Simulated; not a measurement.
# V_Rh (−1) in a 56-atom cell of MgRh2O4 (Fd-3m)

Wanted: the geometry of V_Rh at charge −1 in MgRh2O4 (Fd-3m), and the states that it brings. We take a cell of 56 host atoms with 1 Rh taken out.

Main program and level: unnamed code; plane-wave PAW DFT, PBEsol; relaxation and single points of a defect supercell at fixed charge in a uniform background.

### 1. The starting structure

The cell holds 55 atoms: 8 Mg, 15 Rh and 32 O. Cell: a = 8.527 Å, b = 8.527 Å, c = 8.527 Å, α = 90.0°, β = 90.0°, γ = 90.0°. It derives from MgRh2O4 (space group Fd-3m). Nearest the centre at fractional (0.375, 0.125, 0.375): O41 at 2.04 Å, O44 at 2.04 Å, O54 at 2.04 Å, O36 at 2.04 Å, O28 at 2.04 Å, O32 at 2.04 Å, Rh10 at 3.01 Å, Rh16 at 3.01 Å. The cell carries charge −1.

Known beforehand: the electronic dielectric constant, 7.23, and the static one, 10.77, computed on the host (DFPT, PBEsol).

The cell's shortest repeat is 8.5 Å.

### 2. Relaxation, PBEsol

Each atom starts 0.05 Å or so off its site in a random direction: a symmetric start keeps its symmetry, and would miss off-centre moves and Jahn–Teller distortions. Forces are taken at the zone centre alone. The cell holds 1 electron more than the neutral one, with a uniform background that keeps it neutral on the whole.

Contents of qm1.relax/input.yaml:

```yaml
crystal:
  lattice:
    - [8.52662362, 0.0, 0.0]
    - [0.0, 8.52662362, 0.0]
    - [0.0, 0.0, 8.52662362]
  atoms:
    - { symbol: Mg, position: [0.25, 0.25, 0.75] }
    - { symbol: Mg, position: [0.25, 0.75, 0.25] }
    - { symbol: Mg, position: [0.75, 0.25, 0.25] }
    - { symbol: Mg, position: [0.75, 0.75, 0.75] }
    - { symbol: Mg, position: [0.0, 0.0, 0.5] }
    - { symbol: Mg, position: [0.0, 0.5, 0.0] }
    - { symbol: Mg, position: [0.5, 0.0, 0.0] }
    - { symbol: Mg, position: [0.5, 0.5, 0.5] }
    - { symbol: Rh, position: [0.375, 0.375, 0.125] }
    - { symbol: Rh, position: [0.375, 0.875, 0.625] }
    - { symbol: Rh, position: [0.875, 0.375, 0.625] }
    - { symbol: Rh, position: [0.875, 0.875, 0.125] }
    - { symbol: Rh, position: [0.375, 0.625, 0.875] }
    - { symbol: Rh, position: [0.875, 0.125, 0.875] }
    - { symbol: Rh, position: [0.875, 0.625, 0.375] }
    - { symbol: Rh, position: [0.125, 0.375, 0.375] }
    - { symbol: Rh, position: [0.125, 0.875, 0.875] }
    - { symbol: Rh, position: [0.625, 0.375, 0.875] }
    - { symbol: Rh, position: [0.625, 0.875, 0.375] }
    - { symbol: Rh, position: [0.125, 0.125, 0.125] }
    - { symbol: Rh, position: [0.125, 0.625, 0.625] }
    - { symbol: Rh, position: [0.625, 0.125, 0.625] }
    - { symbol: Rh, position: [0.625, 0.625, 0.125] }
    - { symbol: O, position: [0.11403531, 0.38596469, 0.61403531] }
    - { symbol: O, position: [0.11403531, 0.88596469, 0.11403531] }
    - { symbol: O, position: [0.61403531, 0.38596469, 0.11403531] }
    - { symbol: O, position: [0.61403531, 0.88596469, 0.61403531] }
    - { symbol: O, position: [0.13596469, 0.13596469, 0.36403531] }
    - { symbol: O, position: [0.13596469, 0.63596469, 0.86403531] }
    - { symbol: O, position: [0.63596469, 0.13596469, 0.86403531] }
    - { symbol: O, position: [0.63596469, 0.63596469, 0.36403531] }
    - { symbol: O, position: [0.36403531, 0.36403531, 0.36403531] }
    - { symbol: O, position: [0.36403531, 0.86403531, 0.86403531] }
    - { symbol: O, position: [0.86403531, 0.36403531, 0.86403531] }
    - { symbol: O, position: [0.86403531, 0.86403531, 0.36403531] }
    - { symbol: O, position: [0.36403531, 0.13596469, 0.13596469] }
    - { symbol: O, position: [0.36403531, 0.63596469, 0.63596469] }
    - { symbol: O, position: [0.86403531, 0.13596469, 0.63596469] }
    - { symbol: O, position: [0.86403531, 0.63596469, 0.13596469] }
    - { symbol: O, position: [0.38596469, 0.38596469, 0.88596469] }
    - { symbol: O, position: [0.38596469, 0.88596469, 0.38596469] }
    - { symbol: O, position: [0.88596469, 0.38596469, 0.38596469] }
    - { symbol: O, position: [0.88596469, 0.88596469, 0.88596469] }
    - { symbol: O, position: [0.38596469, 0.11403531, 0.61403531] }
    - { symbol: O, position: [0.38596469, 0.61403531, 0.11403531] }
    - { symbol: O, position: [0.88596469, 0.11403531, 0.11403531] }
    - { symbol: O, position: [0.88596469, 0.61403531, 0.61403531] }
    - { symbol: O, position: [0.13596469, 0.36403531, 0.13596469] }
    - { symbol: O, position: [0.13596469, 0.86403531, 0.63596469] }
    - { symbol: O, position: [0.63596469, 0.36403531, 0.63596469] }
    - { symbol: O, position: [0.63596469, 0.86403531, 0.13596469] }
    - { symbol: O, position: [0.11403531, 0.11403531, 0.88596469] }
    - { symbol: O, position: [0.11403531, 0.61403531, 0.38596469] }
    - { symbol: O, position: [0.61403531, 0.11403531, 0.38596469] }
    - { symbol: O, position: [0.61403531, 0.61403531, 0.88596469] }
  host:
    repeats: [1, 1, 1]
    atoms:
      - { symbol: Mg, position: [0.25, 0.25, 0.75] }
      - { symbol: Mg, position: [0.25, 0.75, 0.25] }
      # ... 54 more atoms of the perfect host
total_charge: -1
basis:
  ecutwfc: 420
  xc_grid: 2
hamiltonian:
  xc: pbesol
kpoints:
  mp_grid: { grid: [1, 1, 1] }
scf:
  occupations: { method: fixed }
  max_iter: 60
output:
  forces: true
  charged_corrections:
    epsilon: 7.23
    static_epsilon: 10.77
    defect_position: [0.375, 0.125, 0.375]
relax:
  f_tol: 0.02
  max_steps: 80
  random_displacement: { amplitude: 0.05, seed: 7327 }
checkpoint:
  write: "../qm1.relax.run"
  compress: false
  write_wavefunctions: true
  write_every: 100000
```

Run with:

```sh
> dft run input.yaml --threads 4 --pin off --max-ram 6594MiB --backend cpu --events-out ev --progress --plain --runs-dir out
```

Numbers of over 12 decimals in the logs are rounded to 6 here.

Log:

```text
[... repeated set-up lines and file paths are left out, and long positions are rounded to six places ...]
Engine: dft, aarch64-unknown-linux-gnu
Pseudopotentials: kind: paw
Pseudopotential: Mg, paw, valence charge 10, recommended cutoff 420 eV (normal), Mg.paw
Pseudopotential: Rh, paw, valence charge 17, recommended cutoff 420 eV (normal), Rh.paw
Pseudopotential: O, paw, valence charge 6, recommended cutoff 420 eV (normal), O.paw
Functional definition: PBEsol
  exchange = pbesol_x
  correlation = pbesol_c
Crystal: 55 atoms, lattice volume = 619.914 Å³
Basis set: ecut = 420 eV, 12149 PW (Γ), exchange–correlation on 120×120×120 points (8 copies of the dense FFT grid, shifted against one another)
Bands: 319, of which v1, the nominal top of the filled ones, is band 264 counted from 1 (263 counted from 0)
Symmetry: 1 space group operations
k-points: 1
Non-local potential: Mg, projectors of the file, l = 0: 3, l = 1: 2, l = 2: 1
Non-local potential: Rh, projectors of the file, l = 0: 3, l = 1: 2, l = 2: 2, l = 3: 1
Non-local potential: O, projectors of the file, l = 0: 2, l = 1: 2, l = 2: 1
PAW form: soft (Blöchl's): semilocal exchange-correlation on the pseudo side does not see the compensation charge
PAW frozen core: Mg, regenerated for the run's functional, and the local potential with it (the file was generated under x = pbe(κ = 0.804, μ = 0.219515), c = pbe(β = 0.066725))
PAW frozen core: Rh, regenerated for the run's functional, and the local potential with it (the file was generated under x = pbe(κ = 0.804, μ = 0.219515), c = pbe(β = 0.066725))
PAW frozen core: O, regenerated for the run's functional, and the local potential with it (the file was generated under x = pbe(κ = 0.804, μ = 0.219515), c = pbe(β = 0.066725))
PAW one-centre angular grid: Mg, 110 points (default); XC on 64 Gauss nodes
PAW one-centre angular grid: Rh, 590 points (default); XC on 64 Gauss nodes
PAW one-centre angular grid: O, 110 points (default); XC on 64 Gauss nodes
Initial density: superposition of atomic densities (neutral atoms scaled as one to the charged cell's electrons: chi_scale 0, normalization atom), corrected by the library's trained network
Initial wavefunctions: pseudopotential atomic-orbital guess
Functional: x = pbesol(κ = 0.804, μ = 0.123457), c = pbesol(β = 0.046)
SCF iter   1: F=—  HF=-128298.685642 eV  |F-HF|=—  |Δ(HF+E_count)|=         —  Δρ=1.76e-2  dr2=1.20e0  ethr=1.77e-3  ⟨swp⟩=5.0  Hψ=936  notcnv=0  defer=52
preconditioner: auto → Resta (q_TF=auto, 2.656 Å⁻¹)  ε∞=7.8  [insulator: Δε(μ)=0.416 eV  Ē_g=10.583 eV  n_scr=178 (ndim 8)  ℏωp=27.7 eV  f_vac=0.080  ε∞_Penn≈7.8]
SCF iter   2: F=—  HF=-128298.350563 eV  |F-HF|=—  |Δ(HF+E_count)|=   3.35e-1  Δρ=7.06e-3  dr2=2.48e-1  ethr=2.28e-4  ⟨swp⟩=2.0  Hψ=500  notcnv=0  defer=53
SCF iter   3: F=—  HF=-128298.322637 eV  |F-HF|=—  |Δ(HF+E_count)|=   2.79e-2  Δρ=5.61e-3  dr2=2.89e-1  ethr=4.71e-5  ⟨swp⟩=2.0  Hψ=417  notcnv=0  defer=53
SCF iter   4: F=—  HF=-128298.304853 eV  |F-HF|=—  |Δ(HF+E_count)|=   1.78e-2  Δρ=2.77e-3  dr2=6.53e-2  ethr=4.71e-5  ⟨swp⟩=2.0  Hψ=335  notcnv=0  defer=53
SCF iter   5: F=—  HF=-128298.301554 eV  |F-HF|=—  |Δ(HF+E_count)|=   3.30e-3  Δρ=1.11e-3  dr2=8.04e-3  ethr=1.24e-5  ⟨swp⟩=2.0  Hψ=402  notcnv=0  defer=53
SCF iter   6: F=—  HF=-128298.301248 eV  |F-HF|=—  |Δ(HF+E_count)|=   3.06e-4  Δρ=1.23e-3  dr2=1.33e-2  ethr=1.52e-6  ⟨swp⟩=2.0  Hψ=463  notcnv=0  defer=53
SCF iter   7: F=—  HF=-128298.300478 eV  |F-HF|=—  |Δ(HF+E_count)|=   7.70e-4  Δρ=3.18e-4  dr2=8.13e-4  ethr=1.52e-6  ⟨swp⟩=2.0  Hψ=387  notcnv=0  defer=53
SCF iter   8: F=—  HF=-128298.300530 eV  |F-HF|=—  |Δ(HF+E_count)|=   5.13e-5  Δρ=2.26e-4  dr2=4.54e-4  ethr=1.54e-7  ⟨swp⟩=2.0  Hψ=414  notcnv=0  defer=53
SCF iter   9: F=—  HF=-128298.300557 eV  |F-HF|=—  |Δ(HF+E_count)|=   2.79e-5  Δρ=1.40e-4  dr2=1.70e-4  ethr=8.60e-8  ⟨swp⟩=2.0  Hψ=416  notcnv=0  defer=53
SCF iter  10: F=—  HF=-128298.300552 eV  |F-HF|=—  |Δ(HF+E_count)|=   5.09e-6  Δρ=6.55e-5  dr2=3.55e-5  ethr=3.23e-8  ⟨swp⟩=2.0  Hψ=401  notcnv=0  defer=53
SCF iter  11: F=—  HF=-128298.300557 eV  |F-HF|=—  |Δ(HF+E_count)|=   4.29e-6  Δρ=3.78e-5  dr2=1.35e-5  ethr=6.72e-9  ⟨swp⟩=2.0  Hψ=408  notcnv=0  defer=53
SCF iter  12: F=-128298.300557 eV  HF=-128298.300557 eV  |F-HF|=2.01e-7  |Δ(HF+E_count)|=   1.97e-7  Δρ=1.55e-5  dr2=1.88e-6  ethr=1.89e-9  ⟨swp⟩=3.0  Hψ=786  notcnv=0
SCF 1 converged in 12 iterations: F = -128298.300557 eV  dr2 = 1.88e-6
  greatest PAW one-centre occupation: 1.000 electrons in one spin orbital (limit 2), on the Mg atom at site 4 (counted from 0), in its partial waves of l = 0
relax step   1: F+E_penalty+E_count = -128298.30055664 eV  Δ(F+E_penalty+E_count) = +0.000e0 eV  max|allowed force component| = 3.786e0 eV/Å  Δτ_max = 0.0000 Å  (12 SCF iters, dr2 threshold 1.00e-5 eV, accepted)
[... the SCF cycles and remarks between the steps are left out from here to the last step ...]
relax step   2: F+E_penalty+E_count = -128301.21490445 eV  Δ(F+E_penalty+E_count) = -2.914e0 eV  max|allowed force component| = 8.395e-1 eV/Å  Δτ_max = 0.1950 Å  (10 SCF iters, dr2 threshold 1.00e-4 eV, accepted)
relax step   3: F+E_penalty+E_count = -128301.75031871 eV  Δ(F+E_penalty+E_count) = -5.354e-1 eV  max|allowed force component| = 1.315e-1 eV/Å  Δτ_max = 0.1166 Å  (9 SCF iters, dr2 threshold 4.40e-5 eV, accepted)
relax step   4: F+E_penalty+E_count = -128301.76008852 eV  Δ(F+E_penalty+E_count) = -9.770e-3 eV  max|allowed force component| = 1.695e-2 eV/Å  Δτ_max = 0.0135 Å  (9 SCF iters, dr2 threshold 1.08e-6 eV, accepted)
iter 1 solved again at ethr=1.83e-10 eV; its pass at ethr=3.10e-3 eV (dr2=9.68e-7 eV) is discarded
SCF iter   1: F=—  HF=-128301.760957 eV  |F-HF|=—  |Δ(HF+E_count)|=         —  Δρ=1.45e-5  dr2=9.85e-7  ethr=1.83e-10  ⟨swp⟩=1.0  Hψ=822  notcnv=0  defer=48
SCF iter   2: F=—  HF=-128301.760089 eV  |F-HF|=—  |Δ(HF+E_count)|=   8.68e-4  Δρ=9.90e-6  dr2=6.66e-7  ethr=1.83e-10  ⟨swp⟩=3.0  Hψ=547  notcnv=0  defer=48
SCF iter   3: F=—  HF=-128301.760089 eV  |F-HF|=—  |Δ(HF+E_count)|=   5.16e-8  Δρ=4.35e-6  dr2=1.05e-7  ethr=1.26e-10  ⟨swp⟩=2.0  Hψ=414  notcnv=0  defer=48
SCF iter   4: F=-128301.760089 eV  HF=-128301.760089 eV  |F-HF|=1.12e-8  |Δ(HF+E_count)|=   2.52e-8  Δρ=2.66e-6  dr2=6.33e-8  ethr=1.89e-11  ⟨swp⟩=3.0  Hψ=836  notcnv=0
SCF 5 converged in 4 iterations: F = -128301.760089 eV  dr2 = 6.33e-8
relax step   5: F+E_penalty+E_count = -128301.76008896 eV  Δ(F+E_penalty+E_count) = -4.366e-7 eV  max|allowed force component| = 1.683e-2 eV/Å  Δτ_max = 0.0000 Å  (4 SCF iters, accepted)
NSCF: frozen V_eff on 1 k-points
the band table was solved once a step of the walk had ended and its energy, with any forces and stress, was formed, with the checks that follow a solve (1222 applications of the Hamiltonian). They found nothing against the state; [...]
SCF converged after 4 iterations
Free energy (F): -128301.760089 eV
Harris-Foulkes:  -128301.760089 eV  (|F-HF|=1.12e-8)
Internal energy: -128301.760089 eV  (E = F + TS)
E sigma→0 (E₀):  -128301.760089 eV
Fermi energy:    11.646358 eV
--- Per-component energies (eV) ---
  E_band       = -5938.097684
  E_kinetic    = 14810.555927
  E_local      = -59371.345046  (includes V_loc(G=0)·N_el)
  E_nonlocal   = 7690.165900
  E_hartree    = 21904.025931
  E_xc         = -5859.124263
  E_vxc        = -7445.053579  (∫ρ·V_xc dr)
  E_paw        = -59986.398248  (= ΣΔE_a)
  E_vpaw       = -5430.559170  (= ΣTr[D̂ρ^β])
  E_aug_tail   = 0.095667  (compensation charges beyond the density's cutoff)
  E_ewald      = -47495.479064
  E_core_change = 5.743107  (= ΣΔE_core)
  E_smearing   = -0.000000  (= −TS)
  E_closure    = -0.000000  (closes the sum)
  E_deformation_potential = -18.072507  (in the stress; not in F)
  Σ components = -128301.760089   (vs F -128301.760089, Δ=0.00e0)
--- Forces (eV/Å), atoms counted from 1 ---
  atom   1  Mg    -0.00438840     0.00317925    -0.00758342
  atom   2  Mg    -0.00496912     0.00329513    -0.00584253
  [... 7 atoms left out ...]
  atom  10  Rh    -0.00942374     0.00421100    -0.00944587
  [... 5 atoms left out ...]
  atom  16  Rh     0.00962700    -0.01071812     0.00961426
  [... 2 atoms left out ...]
  atom  19  Rh    -0.00936311     0.01496658    -0.01636723
  atom  20  Rh     0.01683348    -0.01580510     0.01194705
  [... 7 atoms left out ...]
  atom  28  O      0.00439435     0.00578577    -0.00891005
  [... 3 atoms left out ...]
  atom  32  O     -0.00534340    -0.00544186    -0.00786991
  [... 3 atoms left out ...]
  atom  36  O     -0.00984310     0.00799505     0.00746372
  [... 4 atoms left out ...]
  atom  41  O      0.00626900     0.00725151     0.00560827
  [... 2 atoms left out ...]
  atom  44  O      0.00718385    -0.00557551    -0.00667763
  [... 9 atoms left out ...]
  atom  54  O     -0.00916034    -0.00953361     0.01009632
  [... 1 atom left out ...]
  max |Σ_I F_I| component: 2.86e-5 eV/Å
--- Charged-cell corrections in eV (Makov–Payne, q = -1.000 e, ε = 10.770) ---
  F (periodic)     = -128301.760089  (uncorrected; the corrections below are reported, never added to it)
  E_corr1          = +0.222451  (monopole, q²α_M/2εL)
  F Makov-Payne    = -128301.537638  (F + E_corr1; no measured alignment; for a localised charge, not one spread in a band: unchecked)
  no potential alignment in this run, which stands beside a crystal: run the host's input off dft write-host-input, and read the two finished runs by dft place-levels (neither reads a slab, a wire or a sheet, whose cell leaves a vacuum)
--- Band table (eV) ---
  k-point 0: bands = ["-67.2841", "-67.2839", "-67.2763", "-67.2761", [... 311 left out ...] "19.6948", "19.6949", "19.7797", "19.7799"]
--- Relaxed structure (5 steps of the walk, 5 accepted, 0 SCFs on fresh bases) ---
  F+E_penalty+E_count = -128301.76008896 eV   max|allowed force component| = 1.683e-2 eV/Å
  atoms:
    - { symbol: Mg, position: [0.253073, 0.246472, 0.752984] }
    - { symbol: Mg, position: [0.253089, 0.748000, 0.254493] }
    [... 7 atoms left out ...]
    - { symbol: Rh, position: [0.374397, 0.877360, 0.623588] }
    [... 5 atoms left out ...]
    - { symbol: Rh, position: [0.127091, 0.372442, 0.376241] }
    [... 2 atoms left out ...]
    - { symbol: Rh, position: [0.622181, 0.877313, 0.375836] }
    - { symbol: Rh, position: [0.127027, 0.124705, 0.128457] }
    [... 7 atoms left out ...]
    - { symbol: O, position: [0.111720, 0.143658, 0.357272] }
    [... 3 atoms left out ...]
    - { symbol: O, position: [0.355870, 0.387795, 0.357278] }
    [... 3 atoms left out ...]
    - { symbol: O, position: [0.355843, 0.143673, 0.113119] }
    [... 4 atoms left out ...]
    - { symbol: O, position: [0.393394, 0.861970, 0.394811] }
    [... 2 atoms left out ...]
    - { symbol: O, position: [0.393374, 0.106134, 0.638984] }
    [... 9 atoms left out ...]
    - { symbol: O, position: [0.637524, 0.106126, 0.394780] }
    [... 1 atom left out ...]
```

Wall time 20 s (4 threads of Arm Neoverse V2, shared host); peak memory 0.94 GiB.

Step by step:

```
step  energy less that of the first step (eV)  largest force component (eV/Å)
   1                                   0.0000                          3.7864
   2                                  -2.9143                          0.8395
   3                                  -3.4498                          0.1315
   4                                  -3.4595                          0.0170
   5                                  -3.4595                          0.0168
```

The atoms that moved most (Å, from the sites as typed, ahead of the random displacement, the mean shift of all atoms taken out):

```
atom      dx      dy      dz  length
 O44   0.066  -0.066   0.204   0.225
 O41   0.067  -0.204   0.067   0.224
 O36  -0.067   0.067  -0.204   0.224
 O28  -0.204   0.067  -0.066   0.224
 O32  -0.066   0.204  -0.066   0.224
 O54   0.203  -0.066   0.066   0.224
 Mg3   0.016  -0.030   0.030   0.045
 Mg7  -0.030   0.030  -0.016   0.045
```

The largest force component ends at 0.0168 eV/Å, within the tolerance of 0.02 eV/Å. The energy fell by 3.46 eV, counted from the randomly displaced start.

The atoms nearest to the centre after the run:

```
atom  distance (Å)
 O36         2.245
 O54         2.251
 O32         2.252
 O41         2.255
 O28         2.256
 O44         2.262
 Rh9         2.978
Rh20         2.982
Rh19         2.984
Rh16         2.987
Rh22         2.989
Rh10         2.992
```

(Continued in part 2 of 2.)

[Logs are printed without paths, hosts, clocks, repeated set-up lines and the standing remarks that a program may print on its own settings, such as how far it seeks lower states.]

[Hosts, paths, dates, database ids (printed as entryN), source tags and the programs' standing remarks are cut or masked in the printed files.]

[A defect's name tells the site on which it was built; relaxed atoms can leave that site.]

[For some hosts the program warned that the k-mesh of the response run may be too coarse for force constants and the static dielectric constant; such warnings are not shown here.]
